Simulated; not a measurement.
# MnCr2Se4: which magnetic order is lowest

Aim: find out whether MnCr2Se4 carries moments, and which collinear order costs least.

Calculated with an electronic-structure code; PBEsol with U = 3.5 eV on Cr d and U = 4 eV on Mn d; plane-wave spin-polarised DFT, collinear, default PAW files, self-consistent single point.

### Step 1. Starting point

Symmetry: C2/m, No. 12, monoclinic system. Conventional cell: a = 13.758 Å, b = 3.705 Å, c = 6.414 Å, α = 90.00°, β = 117.71°, γ = 90.00°. Nearest to Mn lie 6 Se at 2.64 to 2.70 Å. Nearest to Cr lie 6 Se at 2.51 to 2.62 Å. Nearest to Se lie 3 Cr at 2.51 to 2.55 Å and 1 Mn at 2.64 Å. Nearest to Se lie 3 Cr at 2.59 to 2.62 Å and 2 Mn at 2.70 Å. Farther neighbours and most contacts between anions are not listed.

Structure file:

```cif
data_structure
_symmetry_space_group_name_H-M 'C2/m'
_symmetry_Int_Tables_number 12
_cell_length_a 13.7584
_cell_length_b 3.7052
_cell_length_c 6.4136
_cell_angle_alpha 90.000
_cell_angle_beta 117.714
_cell_angle_gamma 90.000
_cell_volume 289.45
loop_
_atom_site_label
_atom_site_type_symbol
_atom_site_symmetry_multiplicity
_atom_site_Wyckoff_symbol
_atom_site_fract_x
_atom_site_fract_y
_atom_site_fract_z
_atom_site_occupancy
Mn1 Mn 2 a 0.00000 0.00000 0.00000 1
Cr1 Cr 4 i 0.25831 0.00000 0.27048 1
Se1 Se 4 i 0.13096 0.00000 0.45816 1
Se2 Se 4 i 0.36324 0.00000 0.02480 1
```

### Step 2. Run 1 (ferro +++)

The first start has every moment pointing the same way.

The input, input.yaml:

```yaml
crystal:
  lattice:
    - [6.8792056899, -1.85261741, 0.0]
    - [6.8792056899, 1.85261741, 0.0]
    - [-2.9827044981, 0.0, 5.6778342063]
  atoms:
    - { symbol: Mn, position: [0.0, 0.0, 0.0], spin: 4.5 }
    - { symbol: Cr, position: [0.25830877, 0.25830877, 0.27047666], spin: 3.0 }
    - { symbol: Cr, position: [0.74169123, 0.74169123, 0.72952334], spin: 3.0 }
    - { symbol: Se, position: [0.13096402, 0.13096402, 0.45815755] }
    - { symbol: Se, position: [0.86903598, 0.86903598, 0.54184245] }
    - { symbol: Se, position: [0.36324447, 0.36324447, 0.02480046] }
    - { symbol: Se, position: [0.63675553, 0.63675553, 0.97519954] }
magnetization:
  spin_polarized: true
kpoints:
  mp_grid: { grid: [6, 6, 4] }
hamiltonian:
  xc: pbesol
  hubbard:
    sites:
      - { species: Cr, l: d, u_eff: 3.5 }
      - { species: Mn, l: d, u_eff: 4.0 }
    projectors: ortho-atomic
scf:
  occupations: { method: fermi_dirac, width: 0.05 }
checkpoint:
  write: ground.run
  compress: false
  write_wavefunctions: false
  write_every: 100000
```

Launch:

```console
$ dft run input.yaml --threads 4 --pin off --max-ram 8192MiB --backend cpu --events-out ev --progress --plain --runs-dir out
```

Numbers of over 12 decimals in the logs are rounded to 6 here.

Log:

```text
Engine: dft, aarch64-unknown-linux-gnu
Pseudopotentials: kind: paw
Pseudopotential: Mn, paw, valence charge 15, recommended cutoff 420 eV (normal), Mn.paw
Pseudopotential: Cr, paw, valence charge 14, recommended cutoff 420 eV (normal), Cr.paw
Pseudopotential: Se, paw, valence charge 16, recommended cutoff 420 eV (normal), Se.paw
Functional definition: PBEsol
  exchange = pbesol_x
  correlation = pbesol_c
Crystal: 7 atoms, lattice volume = 144.723 Å³
Basis set: ecut = 420 eV, 2815 PW (Γ)
Bands: 71, of which v1, the nominal top of the filled ones, is band 54 counted from 1 (53 counted from 0)
Symmetry: 4 space group operations
Space group: C2/m (ITA 12), of the structure as read, at distance tolerance 5.3e-5 Å
Magnetic group: BNS 12.58 (UNI 65), of the structure as read, at distance tolerance 5.3e-5 Å
k-points: 47 of 144
Non-local potential: Mn, projectors of the file, l = 0: 3, l = 1: 2, l = 2: 3, l = 3: 1
Non-local potential: Cr, projectors of the file, l = 0: 3, l = 1: 2, l = 2: 3, l = 3: 1
Non-local potential: Se, projectors of the file, l = 0: 2, l = 1: 2, l = 2: 3, l = 3: 1
PAW form: soft (Blöchl's): semilocal exchange-correlation on the pseudo side does not see the compensation charge
PAW frozen core: Mn, regenerated for the run's functional, and the local potential with it (the file was generated under x = pbe(κ = 0.804, μ = 0.219515), c = pbe(β = 0.066725))
PAW frozen core: Cr, regenerated for the run's functional, and the local potential with it (the file was generated under x = pbe(κ = 0.804, μ = 0.219515), c = pbe(β = 0.066725))
PAW frozen core: Se, regenerated for the run's functional, and the local potential with it (the file was generated under x = pbe(κ = 0.804, μ = 0.219515), c = pbe(β = 0.066725))
PAW one-centre angular grid: Mn, 590 points (default); XC on 64 Gauss nodes
PAW one-centre angular grid: Cr, 590 points (default); XC on 64 Gauss nodes
PAW one-centre angular grid: Se, 590 points (default); XC on 64 Gauss nodes
Initial density: superposition of atomic densities (chi_scale 0.1, normalization cell, long waves kept (reshape's long-wave potential 0.05 eV rms))
Starting moments: Σ|m| = 10.5 μB on 3 of 7 sites
Initial wavefunctions: pseudopotential atomic-orbital guess
Functional: x = pbesol(κ = 0.804, μ = 0.123457), c = pbesol(β = 0.046)
SCF iter   1: F=—  HF=-32265.687319 eV  |F-HF|=—  |Δ(HF+E_count)|=         —  Δρ=1.98e-1 (↑5.44e-2 ↓1.98e-1)  dr2=1.19e2  dr2_m=8.52e0  M=7.827 μB ∫|m|=9.490 μB  β_m=0.30  ethr=3.10e-3  ⟨swp⟩=5.9  Hψ=22656  notcnv=0  defer=6
preconditioner: auto → Kerker (q_TF=auto, 2.594 Å⁻¹)  [metal: Δε(μ)=0.006 eV  Ē_g=9.231 eV  σ=0.050 eV  W_gap=0.03  n_scr=38 (ndim 8)  ℏωp=20.2 eV  f_vac=0.039  D(μ)=6.18/eV (n_scr^D=50)]
spin=Collinear: Kerker preconditioning applied to the charge; magnetization (m = ρ↑ − ρ↓) channel mixes plain (no charge-response kernel on spin).
SCF iter   2: F=—  HF=-32261.970952 eV  |F-HF|=—  |Δ(HF+E_count)|=    3.72e0  Δρ=5.32e-2 (↑4.66e-2 ↓5.32e-2)  dr2=9.39e0  dr2_m=9.03e-1  M=11.000 μB ∫|m|=12.829 μB  β_m=1.00  ethr=3.10e-3  ⟨swp⟩=4.0  Hψ=15918  notcnv=0  defer=680
SCF iter   3: F=—  HF=-32261.514110 eV  |F-HF|=—  |Δ(HF+E_count)|=   4.57e-1  Δρ=2.87e-2 (↑1.54e-2 ↓2.87e-2)  dr2=2.20e0  dr2_m=1.71e-1  M=11.000 μB ∫|m|=13.266 μB  β_m=1.00  ethr=3.10e-3  ⟨swp⟩=3.1  Hψ=14640  notcnv=0  defer=524
SCF iter   4: F=—  HF=-32261.560082 eV  |F-HF|=—  |Δ(HF+E_count)|=   4.60e-2  Δρ=1.08e-2 (↑1.08e-2 ↓9.27e-3)  dr2=6.06e-1  dr2_m=4.73e-2  M=11.000 μB ∫|m|=13.260 μB  β_m=0.30  ethr=2.05e-3  ⟨swp⟩=2.6  Hψ=13101  notcnv=0  defer=533
Mixer restart at iter 4: flushing history
spin-set hold released at iteration 4 (site moments contracting): the magnetisation degrees of freedom join the quasi-Newton model from the next iteration; the mixer history was flushed
SCF iter   5: F=—  HF=-32261.825478 eV  |F-HF|=—  |Δ(HF+E_count)|=   2.65e-1  Δρ=8.49e-3 (↑8.49e-3 ↓7.73e-3)  dr2=4.20e-1  dr2_m=3.01e-2  M=11.000 μB ∫|m|=13.254 μB  β_m=0.65  ethr=5.66e-4  ⟨swp⟩=2.2  Hψ=7572  notcnv=0  defer=533
SCF iter   6: F=—  HF=-32262.074765 eV  |F-HF|=—  |Δ(HF+E_count)|=   2.49e-1  Δρ=2.51e-3 (↑2.51e-3 ↓1.52e-3)  dr2=5.56e-2  dr2_m=1.67e-3  M=11.000 μB ∫|m|=13.193 μB  β_m=0.76  ethr=3.92e-4  ⟨swp⟩=2.8  Hψ=11350  notcnv=0  defer=533
SCF iter   7: F=—  HF=-32262.071531 eV  |F-HF|=—  |Δ(HF+E_count)|=   3.23e-3  Δρ=1.62e-3 (↑1.62e-3 ↓9.79e-4)  dr2=2.54e-2  dr2_m=5.08e-4  M=11.000 μB ∫|m|=13.152 μB  β_m=0.78  ethr=5.20e-5  ⟨swp⟩=2.4  Hψ=11638  notcnv=0  defer=538
SCF iter   8: F=—  HF=-32262.069456 eV  |F-HF|=—  |Δ(HF+E_count)|=   2.08e-3  Δρ=6.64e-4 (↑6.64e-4 ↓6.44e-4)  dr2=9.76e-3  dr2_m=2.01e-5  M=11.000 μB ∫|m|=13.131 μB  β_m=0.89  ethr=2.37e-5  ⟨swp⟩=2.1  Hψ=9493  notcnv=0  defer=538
SCF iter   9: F=—  HF=-32262.069601 eV  |F-HF|=—  |Δ(HF+E_count)|=   1.45e-4  Δρ=1.50e-3 (↑1.50e-3 ↓4.49e-4)  dr2=5.53e-3  dr2_m=4.29e-4  M=11.000 μB ∫|m|=13.091 μB  β_m=0.67  ethr=9.12e-6  ⟨swp⟩=2.0  Hψ=8527  notcnv=0  defer=538
SCF iter  10: F=—  HF=-32262.068944 eV  |F-HF|=—  |Δ(HF+E_count)|=   6.57e-4  Δρ=2.82e-4 (↑2.82e-4 ↓1.98e-4)  dr2=4.60e-4  dr2_m=2.42e-5  M=11.000 μB ∫|m|=13.104 μB  β_m=0.79  ethr=5.17e-6  ⟨swp⟩=2.0  Hψ=9010  notcnv=0  defer=538
SCF iter  11: F=—  HF=-32262.069126 eV  |F-HF|=—  |Δ(HF+E_count)|=   1.82e-4  Δρ=1.48e-4 (↑1.48e-4 ↓1.29e-4)  dr2=1.86e-4  dr2_m=1.08e-6  M=11.000 μB ∫|m|=13.102 μB  β_m=0.90  ethr=4.30e-7  ⟨swp⟩=2.0  Hψ=7720  notcnv=0  defer=538
SCF iter  12: F=—  HF=-32262.069178 eV  |F-HF|=—  |Δ(HF+E_count)|=   5.16e-5  Δρ=1.31e-4 (↑1.31e-4 ↓3.93e-5)  dr2=5.39e-5  dr2_m=4.01e-6  M=11.000 μB ∫|m|=13.108 μB  β_m=0.95  ethr=1.74e-7  ⟨swp⟩=2.0  Hψ=7605  notcnv=0  defer=538
SCF iter  13: F=—  HF=-32262.069185 eV  |F-HF|=—  |Δ(HF+E_count)|=   6.96e-6  Δρ=2.65e-5 (↑2.65e-5 ↓1.54e-5)  dr2=3.97e-6  dr2_m=1.59e-7  M=11.000 μB ∫|m|=13.108 μB  β_m=0.89  ethr=5.04e-8  ⟨swp⟩=2.0  Hψ=7728  notcnv=0  defer=538
SCF iter  14: F=—  HF=-32262.069186 eV  |F-HF|=—  |Δ(HF+E_count)|=   1.38e-6  Δρ=9.20e-6 (↑9.20e-6 ↓6.17e-6)  dr2=5.96e-7  dr2_m=1.34e-8  M=11.000 μB ∫|m|=13.109 μB  β_m=0.81  ethr=3.71e-9  ⟨swp⟩=2.0  Hψ=10745  notcnv=0  defer=538
SCF iter  15: F=—  HF=-32262.069186 eV  |F-HF|=—  |Δ(HF+E_count)|=   3.89e-8  Δρ=6.58e-6 (↑6.58e-6 ↓2.54e-6)  dr2=1.54e-7  dr2_m=1.11e-8  M=11.000 μB ∫|m|=13.109 μB  β_m=0.90  ethr=5.57e-10  ⟨swp⟩=2.0  Hψ=10746  notcnv=0  defer=538
SCF iter  16: F=-32262.069186 eV  HF=-32262.069186 eV  |F-HF|=9.29e-9  |Δ(HF+E_count)|=   1.73e-8  Δρ=1.82e-6 (↑1.82e-6 ↓1.49e-6)  dr2=2.05e-8  dr2_m=2.72e-10  M=11.000 μB ∫|m|=13.109 μB  ethr=9.35e-11  ⟨swp⟩=2.5  Hψ=12150  notcnv=0
SCF 1 converged in 16 iterations: F = -32262.069186 eV  dr2 = 2.05e-8
  greatest PAW one-centre occupation: 1.003 electrons in one spin orbital (limit 2), on the Mn atom at site 0 (counted from 0), in its partial waves of l = 1
SCF converged after 16 iterations
Magnetization: 11.0000 μB (59.0000 up, 48.0000 down)
Absolute magnetization: 13.0569 μB (∫|ρ↑−ρ↓|, with the PAW one-centre terms)
Spin contamination: 0.6498 ħ² per cell (⟨S²⟩ above its minimum at these occupations)
Per-site moments (μB) at R_I (Å): [(4.374707, 1.087974), (3.257180, 1.036680), (3.257180, 1.036680), (-0.223303, 1.036680), (-0.223303, 1.036680), (-0.150411, 1.066378), (-0.150411, 1.066378)]
Free energy (F): -32262.069186 eV
Harris-Foulkes:  -32262.069186 eV  (|F-HF|=9.29e-9)
Internal energy: -32262.063449 eV  (E = F + TS)
E sigma→0 (E₀):  -32262.066317 eV
Entropy (-TS):   -0.005737 eV (-0.820 meV/atom)
Fermi energy:    10.031340 eV
--- Per-component energies (eV) ---
  E_band       = -2290.767434
  E_kinetic    = 1456.824194
  E_local      = -15554.417775  (includes V_loc(G=0)·N_el)
  E_nonlocal   = -1948.295865
  E_hartree    = 7289.955340
  E_xc         = -798.475121
  E_vxc        = -885.935990  (∫ρ·V_xc dr)
  E_hubbard    = 4.171357  (on-site DFT+U / exact-exchange correction)
  E_vhub       = -18.939170  (the Hubbard potential's part of the band-sum identity)
  E_paw        = -11088.281367  (= ΣΔE_a)
  E_vpaw       = 80.095393  (= ΣTr[D̂ρ^β])
  E_aug_tail   = -0.001670  (compensation charges beyond the density's cutoff)
  E_ewald      = -11628.065994
  E_core_change = 4.523451  (= ΣΔE_core)
  E_smearing   = -0.005737  (= −TS)
  E_closure    = -0.000000  (closes the sum)
  Σ components = -32262.069186   (vs F -32262.069186, Δ=0.00e0)
Occupation matrices written to <dir>
```

The job ended after 18 s (4 threads of Arm Neoverse V2, shared host; peak memory 1.2 GiB).

Site moment by atom:

| atom | site moment (μB) |
| --- | --- |
| Mn1 | 4.37 |
| Cr2 | 3.26 |
| Cr3 | 3.26 |
| Se4 | -0.22 |
| Se5 | -0.22 |
| Se6 | -0.15 |
| Se7 | -0.15 |

The run ends ferromagnetic, with moments up to 4.37 μB.

### Step 3. Start 2: ferri +−−

Opposed moments come next; the k mesh has the same density, so that energies compare.

The shells start from the occupation matrices of the lowest run so far, in the hope that the orders share one orbital state.

The input, input.yaml:

```yaml
crystal:
  lattice:
    - [6.8792056899, -1.85261741, 0.0]
    - [6.8792056899, 1.85261741, 0.0]
    - [-2.9827044981, 0.0, 5.6778342063]
  atoms:
    - { symbol: Mn, position: [0.0, 0.0, 0.0], spin: 4.5 }
    - { symbol: Cr, position: [0.25830877, 0.25830877, 0.27047666], spin: -3.0 }
    - { symbol: Cr, position: [0.74169123, 0.74169123, 0.72952334], spin: -3.0 }
    - { symbol: Se, position: [0.13096402, 0.13096402, 0.45815755] }
    - { symbol: Se, position: [0.86903598, 0.86903598, 0.54184245] }
    - { symbol: Se, position: [0.36324447, 0.36324447, 0.02480046] }
    - { symbol: Se, position: [0.63675553, 0.63675553, 0.97519954] }
magnetization:
  spin_polarized: true
kpoints:
  mp_grid: { grid: [6, 6, 4] }
hamiltonian:
  xc: pbesol
  hubbard:
    occupation_matrices:
      a0_more:
        matrix:
          - [0.9788, 0.0049, 0.0, 0.0008, 0.0]
          - [0.0049, 0.994, 0.0, -0.0012, 0.0]
          - [0.0, 0.0, 0.9941, 0.0, -0.0007]
          - [0.0008, -0.0012, 0.0, 0.9968, 0.0]
          - [0.0, 0.0, -0.0007, 0.0, 0.9837]
      a0_less:
        matrix:
          - [0.1397, -0.0224, 0.0, -0.0033, 0.0]
          - [-0.0224, 0.0437, 0.0, -0.0089, 0.0]
          - [0.0, 0.0, 0.0293, 0.0, 0.0082]
          - [-0.0033, -0.0089, 0.0, 0.0314, 0.0]
          - [0.0, 0.0, 0.0082, 0.0, 0.1309]
      a1_more:
        matrix:
          - [0.9706, 0.0545, 0.0, 0.0549, 0.0]
          - [0.0545, 0.8161, 0.0, -0.1723, 0.0]
          - [0.0, 0.0, 0.6921, 0.0, 0.1548]
          - [0.0549, -0.1723, 0.0, 0.8144, 0.0]
          - [0.0, 0.0, 0.1548, 0.0, 0.9073]
      a1_less:
        matrix:
          - [0.0531, -0.0196, 0.0, -0.0214, 0.0]
          - [-0.0196, 0.1237, 0.0, 0.0723, 0.0]
          - [0.0, 0.0, 0.1715, 0.0, -0.06]
          - [-0.0214, 0.0723, 0.0, 0.1251, 0.0]
          - [0.0, 0.0, -0.06, 0.0, 0.0796]
      a2_more:
        matrix:
          - [0.9706, 0.0545, 0.0, 0.0549, 0.0]
          - [0.0545, 0.8161, 0.0, -0.1723, 0.0]
          - [0.0, 0.0, 0.6921, 0.0, 0.1548]
          - [0.0549, -0.1723, 0.0, 0.8144, 0.0]
          - [0.0, 0.0, 0.1548, 0.0, 0.9073]
      a2_less:
        matrix:
          - [0.0531, -0.0196, 0.0, -0.0214, 0.0]
          - [-0.0196, 0.1237, 0.0, 0.0723, 0.0]
          - [0.0, 0.0, 0.1715, 0.0, -0.06]
          - [-0.0214, 0.0723, 0.0, 0.1251, 0.0]
          - [0.0, 0.0, -0.06, 0.0, 0.0796]
    sites:
      - { site: 0, l: d, u_eff: 4.0, starting_ns: [{ spin: up, occupation_matrix: a0_more }, { spin: down, occupation_matrix: a0_less }] }
      - { site: 1, l: d, u_eff: 3.5, starting_ns: [{ spin: up, occupation_matrix: a1_less }, { spin: down, occupation_matrix: a1_more }] }
      - { site: 2, l: d, u_eff: 3.5, starting_ns: [{ spin: up, occupation_matrix: a2_less }, { spin: down, occupation_matrix: a2_more }] }
    projectors: ortho-atomic
scf:
  occupations: { method: fermi_dirac, width: 0.05 }
  lower_state_search: "off"
checkpoint:
  write: ground.run
  compress: false
  write_wavefunctions: false
  write_every: 100000
```

Log:

```text
[...]
Crystal: 7 atoms, lattice volume = 144.723 Å³
Basis set: ecut = 420 eV, 2815 PW (Γ)
Bands: 71, of which v1, the nominal top of the filled ones, is band 54 counted from 1 (53 counted from 0)
Symmetry: 4 space group operations
[...]
k-points: 47 of 144
[...]
Starting moments: Σ|m| = 10.5 μB on 3 of 7 sites
[...]
SCF iter   1: F=—  HF=-32266.241303 eV  |F-HF|=—  |Δ(HF+E_count)|=         —  Δρ=1.96e-1 (↑4.88e-2 ↓1.96e-1)  dr2=1.17e2  dr2_m=8.10e0  M=-3.907 μB ∫|m|=9.607 μB  β_m=0.30  ethr=3.10e-3  ⟨swp⟩=5.6  Hψ=22587  notcnv=0  defer=43
[...]
SCF iter  16: F=-32261.847287 eV  HF=-32261.847288 eV  |F-HF|=5.68e-9  |Δ(HF+E_count)|=   2.64e-8  Δρ=2.03e-6 (↑2.03e-6 ↓1.14e-6)  dr2=1.78e-8  dr2_m=7.42e-10  M=-1.016 μB ∫|m|=12.903 μB  ethr=9.35e-11  ⟨swp⟩=2.5  Hψ=12305  notcnv=0
SCF 1 converged in 16 iterations: F = -32261.847287 eV  dr2 = 1.78e-8
[...]
SCF converged after 16 iterations
Magnetization: -1.0159 μB (52.9920 up, 54.0080 down)
Absolute magnetization: 12.8493 μB (∫|ρ↑−ρ↓|, with the PAW one-centre terms)
[...]
Per-site moments (μB) at R_I (Å): [(4.440607, 1.087974), (-3.100495, 1.036680), (-3.100495, 1.036680), (0.234394, 1.036680), (0.234394, 1.036680), (0.177953, 1.066378), (0.177953, 1.066378)]
Free energy (F): -32261.847287 eV
[...]
Internal energy: -32261.844286 eV  (E = F + TS)
E sigma→0 (E₀):  -32261.845786 eV
Entropy (-TS):   -0.003002 eV (-0.429 meV/atom)
Fermi energy:    9.953665 eV
[...]
--- Specified on-site occupations, and those of the state reported ---
  electrons in the specified blocks: 14.8294 specified, 14.8157 found
  site 1 (l=d) ↓: largest change of an orbital's occupation 0.0495; electrons 4.2005 specified, 4.1072 found; spectral distance 0.0654
[...]
site 2 (l=d) ↑: largest change of an orbital's occupation 0.0345; electrons 0.5530 specified, 0.6420 found; spectral distance 0.0491
[...]
Occupation matrices written to <dir>
```

Wall time 16 s (4 threads); peak memory 1.2 GiB.

Site moment by atom:

| atom | site moment (μB) |
| --- | --- |
| Mn1 | 4.44 |
| Cr2 | -3.10 |
| Cr3 | -3.10 |
| Se4 | 0.23 |
| Se5 | 0.23 |
| Se6 | 0.18 |
| Se7 | 0.18 |

The run ends ferrimagnetic, with moments up to 4.44 μB, 31.7 meV an atom above the first run in free energy.

### Step 4. Run 3 (antiferro q=(0,0,1/2) +−+−−+)

Wavevectors q are in fractions of the reciprocal vectors of the first cell as typed.

The shells start from the occupation matrices of the lowest run so far, in the hope that the orders share one orbital state.

The cell is doubled to 14 atoms to hold this order.

Edit input.yaml of step 3 so:

```diff
@@ -4,11 +4,18 @@
     - [6.8792056899, 1.85261741, 0.0]
-    - [-2.9827044981, 0.0, 5.6778342063]
+    - [-5.9654089962, 0.0, 11.3556684126]
   atoms:
     - { symbol: Mn, position: [0.0, 0.0, 0.0], spin: 4.5 }
-    - { symbol: Cr, position: [0.25830877, 0.25830877, 0.27047666], spin: -3.0 }
-    - { symbol: Cr, position: [0.74169123, 0.74169123, 0.72952334], spin: -3.0 }
-    - { symbol: Se, position: [0.13096402, 0.13096402, 0.45815755] }
-    - { symbol: Se, position: [0.86903598, 0.86903598, 0.54184245] }
-    - { symbol: Se, position: [0.36324447, 0.36324447, 0.02480046] }
-    - { symbol: Se, position: [0.63675553, 0.63675553, 0.97519954] }
+    - { symbol: Mn, position: [0.0, 0.0, 0.5], spin: -4.5 }
+    - { symbol: Cr, position: [0.25830877, 0.25830877, 0.13523833], spin: 3.0 }
+    - { symbol: Cr, position: [0.25830877, 0.25830877, 0.63523833], spin: -3.0 }
+    - { symbol: Cr, position: [0.74169123, 0.74169123, 0.36476167], spin: -3.0 }
+    - { symbol: Cr, position: [0.74169123, 0.74169123, 0.86476167], spin: 3.0 }
+    - { symbol: Se, position: [0.13096402, 0.13096402, 0.229078775] }
+    - { symbol: Se, position: [0.13096402, 0.13096402, 0.729078775] }
+    - { symbol: Se, position: [0.86903598, 0.86903598, 0.270921225] }
+    - { symbol: Se, position: [0.86903598, 0.86903598, 0.770921225] }
+    - { symbol: Se, position: [0.36324447, 0.36324447, 0.01240023] }
+    - { symbol: Se, position: [0.36324447, 0.36324447, 0.51240023] }
+    - { symbol: Se, position: [0.63675553, 0.63675553, 0.48759977] }
+    - { symbol: Se, position: [0.63675553, 0.63675553, 0.98759977] }
 magnetization:
@@ -16,3 +23,3 @@
 kpoints:
-  mp_grid: { grid: [6, 6, 4] }
+  mp_grid: { grid: [6, 6, 2] }
 hamiltonian:
@@ -65,4 +72,7 @@
       - { site: 0, l: d, u_eff: 4.0, starting_ns: [{ spin: up, occupation_matrix: a0_more }, { spin: down, occupation_matrix: a0_less }] }
-      - { site: 1, l: d, u_eff: 3.5, starting_ns: [{ spin: up, occupation_matrix: a1_less }, { spin: down, occupation_matrix: a1_more }] }
-      - { site: 2, l: d, u_eff: 3.5, starting_ns: [{ spin: up, occupation_matrix: a2_less }, { spin: down, occupation_matrix: a2_more }] }
+      - { site: 1, l: d, u_eff: 4.0, starting_ns: [{ spin: up, occupation_matrix: a0_less }, { spin: down, occupation_matrix: a0_more }] }
+      - { site: 2, l: d, u_eff: 3.5, starting_ns: [{ spin: up, occupation_matrix: a1_more }, { spin: down, occupation_matrix: a1_less }] }
+      - { site: 3, l: d, u_eff: 3.5, starting_ns: [{ spin: up, occupation_matrix: a1_less }, { spin: down, occupation_matrix: a1_more }] }
+      - { site: 4, l: d, u_eff: 3.5, starting_ns: [{ spin: up, occupation_matrix: a2_less }, { spin: down, occupation_matrix: a2_more }] }
+      - { site: 5, l: d, u_eff: 3.5, starting_ns: [{ spin: up, occupation_matrix: a2_more }, { spin: down, occupation_matrix: a2_less }] }
     projectors: ortho-atomic
```

Log:

```text
[...]
Crystal: 14 atoms, lattice volume = 289.445 Å³
Basis set: ecut = 420 eV, 5647 PW (Γ)
Bands: 141, of which v1, the nominal top of the filled ones, is band 107 counted from 1 (106 counted from 0)
Symmetry: 4 space group operations
[...]
k-points: 26 of 72
[...]
Starting moments: Σ|m| = 21 μB on 6 of 14 sites
[...]
Free energy (F): -64523.806860 eV
[...]
Internal energy: -64523.806142 eV  (E = F + TS)
E sigma→0 (E₀):  -64523.806501 eV
Entropy (-TS):   -0.000718 eV (-0.051 meV/atom)
Fermi energy:    10.121294 eV
[...]
--- Specified on-site occupations, and those of the state reported ---
  electrons in the specified blocks: 29.6588 specified, 29.6188 found
[...]
and 4 further, of a largest change up to 0.0099
Occupation matrices written to <dir>
[key lines of the parts left out:]
SCF converged after 14 iterations
Magnetization: 0.0000 μB (107.0000 up, 107.0000 down)
```

Elapsed: 24 s, on 4 threads; peak memory 2.3 GiB; 93 s of CPU time.

Site moment by atom:

| atom | site moment (μB) |
| --- | --- |
| Mn1 | 4.40 |
| Mn2 | -4.40 |
| Cr3 | 3.16 |
| Cr4 | -3.16 |
| Cr5 | -3.16 |
| Cr6 | 3.16 |
| Se7 | 0.04 |
| Se8 | -0.04 |
| Se9 | -0.04 |
| Se10 | 0.04 |
| Se11 | -0.13 |
| Se12 | 0.13 |
| Se13 | 0.13 |
| Se14 | -0.13 |

The run ends antiferromagnetic, with moments up to 4.40 μB, 23.7 meV an atom above the first run in free energy.

(Part 1 of 2 ends here.)

[Logs and program files are shortened in this print: banners, set-up blocks, solver, clock and traceback lines can be left out without a mark of their own.]

[Logs are printed without paths, hosts, clocks, repeated set-up lines and the standing remarks that a program may print on its own settings, such as how far it seeks lower states.]

[Hosts, paths, dates, database ids (printed as entryN), source tags and the programs' standing remarks are cut or masked in the printed files.]

[Where a cell is said to come from a database of computed structures, the database is the Materials Project.]
